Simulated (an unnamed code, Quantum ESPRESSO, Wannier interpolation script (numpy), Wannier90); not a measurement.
# Spin Hall response of LiPd, part 2 of 3

Aim: the intrinsic spin Hall conductivity of LiPd and its change with filling.

Quantum ESPRESSO and Wannier90; PBE, plane waves, spinors with spin–orbit coupling; Wannier interpolation.

So far. Step 2 (Self-consistent run): The run, held to time reversal, converged; its Fermi energy lies at 12.04 eV on this program's zero.

In doubt: a PseudoDojo file used here is known to give poor structures and forces, which bears on pressures, cells, forces and phonons.

**7. Check of the interpolation**

Level of this step: PBE plane-wave DFT on spinors with spin-orbit coupling, PseudoDojo norm-conserving fully relativistic potentials; Wannier interpolation (Wannier90).

Before any sum the model is held against the path.

File w.win:

```
(the same file with)
geninterp = true
```

Command:

```sh
$ OMP_NUM_THREADS=1 postw90.x w > geninterp.out
```

The log of the run:

```text
[excerpt: banners, tables of k-points and intermediate centres left out]
                                    SYSTEM
                                    ------
                              Lattice Vectors (Ang)
                    a_1     2.767300   0.000000   0.000000
                    a_2    -1.383650   2.396552   0.000000
                    a_3     0.000000   0.000000   4.130600
                   Unit Cell Volume:      27.39405  (Ang^3)
                        Reciprocal-Space Vectors (Ang^-1)
                    b_1     2.270511   1.310880  -0.000000
                    b_2     0.000000   2.621760   0.000000
                    b_3     0.000000  -0.000000   1.521131
 *----------------------------------------------------------------------------*
 |   Site       Fractional Coordinate          Cartesian Coordinate (Ang)     |
 +----------------------------------------------------------------------------+
 | li   1   0.00000   0.00000   0.00000   |    0.00000   0.00000   0.00000    |
 | pd   1   0.33333   0.66667   0.50000   |   -0.00000   1.59770   2.06530    |
 *----------------------------------------------------------------------------*
 *-------------------------------- POSTW90 -----------------------------------*
 |  Number of Wannier Functions               :                26             |
 |  Number of electrons per state             :                 1             |
 |  Scissor shift applied to conduction bands :             0.000             |
 |  Number of valence bands                   :       not defined             |
 |  Fermi energy (eV)                         :             0.000             |
 |  Output verbosity (1=low, 5=high)          :                 1             |
 |  Timing Level (1=low, 5=high)              :                 1             |
[... cut ...]
 *----------------------------------------------------------------------------*
 *----------------------------------------------------------------------------*
 *------------------------Generic Band Interpolation--------------------------*
 |  Compute Properties at given k-points      :                 T             |
 |  Calculate band gradients                  :                 F             |
 |  Write data into a single file             :                 T             |
 *----------------------------------------------------------------------------*
 *---------------------------------- K-MESH ----------------------------------*
 +----------------------------------------------------------------------------+
 |                    Distance to Nearest-Neighbour Shells                    |
 |                    ------------------------------------                    |
 |          Shell             Distance (Ang^-1)          Multiplicity         |
 |          -----             -----------------          ------------         |
 +----------------------------------------------------------------------------+
 | The b-vectors are chosen automatically                                     |
 | The following shells are used:                       1,  2                 |
 +----------------------------------------------------------------------------+
 |                        Shell   # Nearest-Neighbours                        |
 |                        -----   --------------------                        |
 |                          1               2                                 |
 |                          2               6                                 |
 +----------------------------------------------------------------------------+
 | Completeness relation is fully satisfied [Eq. (B1), PRB 56, 12847 (1997)]  |
 +----------------------------------------------------------------------------+
 |                  b_k Vectors (Ang^-1) and Weights (Ang^2)                  |
 |                  ----------------------------------------                  |
 |            No.         b_k(x)      b_k(y)      b_k(z)        w_b           |
 |            ---        --------------------------------     --------        |
 +----------------------------------------------------------------------------+
 |                           b_k Directions (Ang^-1)                          |
 |                           -----------------------                          |
 |            No.           x           y           z                         |
 |            ---        --------------------------------                     |
 +----------------------------------------------------------------------------+
 Reading restart information from file w.chk :
 written on   at 20:51:15 ... done
 *---------------------------------------------------------------------------*
 |                      Generic Band Interpolation routines                  |
 *---------------------------------------------------------------------------*
 |                                All done.                                  |
 *---------------------------------------------------------------------------*
 *===========================================================================*
 *===========================================================================*
 All done: postw90 exiting
```

Wannier model against the run's bands. Electronic bands along the path, in eV, zero at the Fermi level; # counts the bands kept:

```
  point     #9    #10    #11    #12    #13    #14
      Γ  -1.31  -1.31  -1.08  -1.08   1.10   1.10
halfway  -1.59  -1.59  -1.38  -1.38   4.28   4.28
      M  -0.12  -0.12   0.64   0.64   3.60   3.60
halfway  -1.62  -1.59   2.07   2.16   4.10   4.18
      K  -2.67  -2.64   3.80   3.83   4.29   4.29
halfway  -1.66  -1.65  -0.82  -0.81   5.17   5.17
      Γ  -1.31  -1.31  -1.08  -1.08   1.10   1.10
halfway  -1.34  -1.34  -1.11  -1.11  -0.39  -0.39
      A  -2.29  -2.29  -1.34  -1.34  -1.14  -1.14
halfway  -1.60  -1.60  -1.42  -1.42   0.08   0.08
      L  -0.12  -0.12   1.24   1.24   1.67   1.67
```

The same for DFT:

```
point     #9    #10    #11    #12    #13    #14
    Γ  -1.31  -1.31  -1.08  -1.08   1.10   1.10
    M  -0.12  -0.12   0.64   0.64   3.50   3.50
    K  -2.67  -2.64   3.04   3.08   3.72   3.72
    Γ  -1.31  -1.31  -1.08  -1.08   1.10   1.10
    A  -2.29  -2.29  -1.34  -1.34  -1.14  -1.14
    L  -0.12  -0.12   1.24   1.24   1.67   1.67
```

Read from the output:

| Quantity | Value |
| --- | --- |
| miss along the path near the Fermi energy, r.m.s. | 0.0082 eV |
| miss along the path near the Fermi energy, largest | 0.0359 eV |

**8. Sums over the zone**

Now the model is summed over the zone. Several meshes show the convergence; the finer ones use the symmetry of the state to skip equivalent points.

A script takes Wannier90's subspace and gauge as they are, with no iterations of its own, and reads the exact spin matrices. Pairs of states closer than 0.02 eV are damped in the spin and orbital sums (the key broadening serves the optics alone). Meshes are rounded to multiples of the Wannier mesh, and the results are averaged over the point group, which imposes its zeros and equalities. 

File berry.in:

```
seed = w
model = wannier90
reduce_mesh = true
fermi_energy = 12.04369
temperature = 300
threads = 2
electrons = 11
meshes = 30 30 20  66 66 44  102 102 68
outer_window = 5.77 48.82
frozen_window = 5.77 15.04
broadening = 0.05
plane = -0.0 -0.5 -0.5  0 1 0  0 0 1
plane_points = 61
node_window = 0.2
node_mesh = 14
```

Command:

```sh
$ python berry.py berry.in
```

The log of the run:

```text
Wannier interpolation of Berry-phase quantities

 bands 54, functions 26, k-points 144 (6 6 4), neighbours 8
 states in the outer window: 42 to 52; frozen: 10 to 14
 subspace: Omega_I = 20.8373 A^2 [...]; least singular value of the projections 1.63e-01; [...]; share on the trial orbitals 0.9858
 total spread 35.6502 A^2
   n      centre (A)                     spread (A^2)
   1    0.0000    0.0000    0.0000     1.6848
   2    0.0000    0.0000    0.0000     1.6848
   3    0.0000    0.0000    0.0000     1.3522
   4    0.0000    0.0000    0.0000     1.3522
   5    0.0000    0.0481    0.0000     1.2422
   6    0.0000    0.0481    0.0000     1.2422
[...]
sums are averaged over 24 operations of the point group (12 with time reversal)
 Fermi level of the model for 11 electrons at 300 K: 11.8972 eV (-146 meV from the typed one)
 model ready after 7 s

 anomalous Hall conductivity at the Fermi level (S/cm)
   mesh            T = 0: yz          zx          xy    |  T: yz          zx          xy       seconds   points summed
   30   30   20          0.0         0.0         0.0  |         0.0         0.0         0.0      11.5     18000
   66   66   44          0.0         0.0         0.0  |         0.0         0.0         0.0       8.6     13824
  102  102   68          0.0         0.0         0.0  |         0.0         0.0         0.0      27.3     42768
 mesh 30 30 20: spin Hall z:xy x:yz y:zx     763.6     434.4      26.0; orbital   -1787.0    -296.5   -1056.2; Nernst   0.000   0.000   0.000
 mesh 66 66 44: spin Hall z:xy x:yz y:zx     832.4     355.6      23.2; orbital   -1976.5    -294.7   -1113.3; Nernst   0.000   0.000   0.000
 mesh 102 102 68: spin Hall z:xy x:yz y:zx     804.7     379.1      23.5; orbital   -1953.1    -296.8   -1106.3; Nernst   0.000   0.000   0.000
 largest part removed by the averaging on the shifted mesh 30 30 20 (noise of model and mesh): ahc 7, shc 48, ohc 36

 at the Fermi level, T = 300 K: states below 11.000, density of states 0.716 /eV a cell
[...]
plasma energies xx yy zz (eV):    7.045    7.045    3.449
[...]
spin Hall conductivity ((hbar/e) S/cm); rows current, columns field
   x         0.0        0.0        0.0
             0.0        0.0      379.1
             0.0      -23.5        0.0
   y         0.0        0.0     -379.1
             0.0        0.0        0.0
            23.5        0.0        0.0
   z         0.0      804.7        0.0
          -804.7        0.0        0.0
             0.0        0.0        0.0
 orbital (atom-centred) Hall conductivity ((hbar/e) S/cm); rows current, columns field
   x         0.0        0.0        0.0
             0.0        0.0     -296.8
             0.0     1106.3        0.0
   y         0.0        0.0      296.8
             0.0        0.0        0.0
         -1106.3        0.0        0.0
   z         0.0    -1953.1        0.0
          1953.1        0.0        0.0
             0.0        0.0        0.0
[...]
curvature map on 61 x 61 points: largest |Omega| x y z (A^2)        7.0        0.0        0.0

 touching points of neighbouring bands within 0.2 eV: 7 found (1 s; the search isn't exhaustive)
    k (fractional)              lower band  E-EF (eV)  Chern number
   0.4554   0.0000   0.5000        9      -0.032 line or unresolved
   0.0000   0.4554  -0.5000        9      -0.032 line or unresolved
   0.4334  -0.4334   0.5000        9      -0.108 line or unresolved
  -0.4730   0.4730   0.5000        9       0.008 line or unresolved
   0.4730  -0.4730   0.5000        9       0.008 line or unresolved
  -0.2107   0.2107  -0.5000       13      -0.044 line or unresolved
   0.2107  -0.2107   0.5000       13      -0.044 line or unresolved

 done after 59 s
```

The job ended after 59 s (2 threads; peak memory 0.39 GiB; 1.9 min of CPU time).

Counting electrons on the dense mesh moves the Fermi energy by -146 meV from the typed one; the mesh and smearing of the self-consistent run and the miss of the model all enter. All sums of the script use the moved value.

The model follows the run's bands within 1.5 eV of the Fermi energy to 8.2 meV r.m.s. and 36 meV at worst, inside the 50 and 400 meV that were set as limits.

On the meshes from coarse to fine the spin Hall component z:xy at 300 K reads 764, 832 and 805 (hbar/e) S/cm. The last step changes it by about 3 %.

T = 300 K, mesh [102, 102, 68]. Table of spin Hall conductivity by shift of the Fermi energy, zero at the neutral filling; values in (hbar/e) S/cm:

```
shift of the Fermi energy (eV)  z:xy   x:yz  y:zx
                         -1.50   606   -562  93.8
                         -1.40   524   -585   150
                         -1.35   730   -350   181
                         -1.25   847   81.3   203
                         -1.20   888     43   183
                         -1.10   943  -42.6   107
                         -1.00   694  -18.8  65.4
                         -0.95   595    2.8  60.4
                         -0.85   534   74.3  65.5
                         -0.75   573    152  68.1
                         -0.70   614    183  68.8
                         -0.60   743    250  69.6
                         -0.55   829    295  70.1
                         -0.45   991    345  65.6
                         -0.35  1138    393  56.2
                         -0.30  1204    398  50.4
                         -0.20  1215    422  37.2
                         -0.10  1036    417  28.4
                         -0.05   921    410  25.9
                          0.00   805    379  23.5
                          0.05   716    378  20.6
                          0.10   633    382  19.3
                          0.20   515    372  16.1
                          0.30   431    377  14.8
                          0.35   402    372  13.9
                          0.45   352    383  11.5
                          0.55   315    376    14
                          0.60   298    387  15.8
                          0.70   270    392  21.7
                          0.75   258    398  26.5
                          0.85   234    422  37.7
                          0.95   214    426  45.5
                          1.00   205    444  52.8
                          1.10   191    448  79.5
                          1.20   176    498   142
                          1.25   168    515   183
                          1.35   153    611   274
                          1.40   146    664   279
                          1.50   140    774   209
```

Sign(Ω) log10(1 + |Ω|/Å²), Ω along x of the filled states over k along [0.0, 1.0, 0.0] and k along [0.0, 0.0, 1.0].

Ten even steps from '_' (-0.644) to '@' (0.644), each cell a mean:
```
========++++======++++++++++++++++++++++++======++++========
----::++##++==----==++++++++++++++++++++==----==++##++::----
::::..==**++==------==++++++++++++++++==------==++**==..::::
::::..++++==============++++++++++++==============++++..::::
::..__====================++++++++====================__..::
::::__====================++++++++====================__::::
::::..================++++++++++++++++================..::::
--::::==============++++++++++++++++++++==============::::--
--::::==============++++++++++++++++++++==============::::--
------==++++======++++++++++++++++++++++++======++++==------
========++++++++++++++++++++++++++++++++++++++++++++========
++++++++++++++++++++++======++++======++++++++++++++++++++++
******++++++++++++++====================++++++++++++++******
**####++++++++++++++====================++++++++++++++####**
**####++++++++++++++====================++++++++++++++####**
####%%++++++++++++++++================++++++++++++++++%%####
####@@++++++++++++++++++++========++++++++++++++++++++@@####
##%%@@++++++++++++++++++++++++++++++++++++++++++++++++@@%%##
####%%====++++++++++++++==++++++++==++++++++++++++====%%####
####%%++--==++******++++++++++++++++++++******++==--++%%####
****##==::==++****++++++++++++++++++++++++****++==::==##****
++++++++====++++++++++++++++++++++++++++++++++++====++++++++
```
Columns: k along [0.0, 1.0, 0.0] from -0.5 to 0.5; rows upwards: k along [0.0, 0.0, 1.0] from -0.5 to 0.5.

Touching points found near the Fermi energy:

```
     k1       k2    k3  lower band of the model  E - EF (eV)  Chern number (0: line or unresolved)
 0.4554        0   0.5                        9       -0.032                                     0
      0   0.4554  -0.5                        9       -0.032                                     0
 0.4334  -0.4334   0.5                        9       -0.108                                     0
 -0.473    0.473   0.5                        9        0.008                                     0
  0.473   -0.473   0.5                        9        0.008                                     0
-0.2107   0.2107  -0.5                       13       -0.044                                     0
 0.2107  -0.2107   0.5                       13       -0.044                                     0
```

(Part 2 of 3 ends here.)

[Logs and program files are shortened in this print: banners, set-up blocks, solver, clock and traceback lines can be left out without a mark of their own.]

[Logs are printed without paths, hosts, clocks, repeated set-up lines and the standing remarks that a program may print on its own settings, such as how far it seeks lower states.]

[Hosts, paths, dates, database ids (printed as entryN), source tags and the programs' standing remarks are cut or masked in the printed files.]

[Where a cell is said to come from a database of computed structures, the database is the Materials Project.]

[Lattice constants of own cells that a recipe calls measured were typed without a cited source.]

[This study's Quantum ESPRESSO runs used version 7.5.]
